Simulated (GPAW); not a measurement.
An input for GPAW 26.7.0 (Cs2O (R-3m)):

```python
import json
import numpy as np
from gpaw.mpi import world
from ase import Atoms
from gpaw import GPAW, PW, FermiDirac

atoms = Atoms(['Cs', 'Cs', 'O'],
    cell=[[2.1280000000, 1.2286013728, 6.3300000000],
      [-2.1280000000, 1.2286013728, 6.3300000000],
      [0.0000000000, -2.4572027457, 6.3300000000]],
    scaled_positions=[[0.2560000000, 0.2560000000, 0.2560000000],
      [0.7440000000, 0.7440000000, 0.7440000000],
      [0.0000000000, 0.0000000000, 0.0000000000]],
    pbc=(True, True, True))
calc = GPAW(mode=PW(600),
    xc='LDA',
    kpts={'size': (6, 6, 6), 'gamma': True},
    occupations=FermiDirac(0.001),
    nbands=-7,
    convergence={'density': 1e-6, 'bands': -3},
    maxiter=100,
    txt='gs.txt')
atoms.calc = calc
res = {'energy': atoms.get_potential_energy()}
kpts = calc.get_ibz_k_points()
res['kpts'] = kpts
res['eigenvalues'] = [calc.get_eigenvalues(kpt=k) for k in range(len(kpts))]
res['n_electrons'] = calc.get_number_of_electrons()
calc.write('gs.gpw')

if world.rank == 0:
    with open('result.json', 'w') as f:
        json.dump(res, f, default=lambda x: x.tolist())
```

```sh
mpirun -n 4 gpaw python run.py
```

Question: How long will it take on 4 MPI ranks of Arm Neoverse V1, shared host, and how much memory?

It took 24 s; on shared hardware allow 12 s to 48 s. Peak host memory was 0.9 GiB.

[Paths, hosts, dates, memory and timing lines, banners, echoed tables and standing remarks are left out of the program output.]

[Logs are printed without paths, hosts, clocks, repeated set-up lines and the standing remarks that a program may print on its own settings, such as how far it seeks lower states.]

[Runs of the session that timed out or met a known fault of the program may be left out.]

[Hosts, paths, dates, database ids (printed as entryN), source tags and the programs' standing remarks are cut or masked in the printed files.]
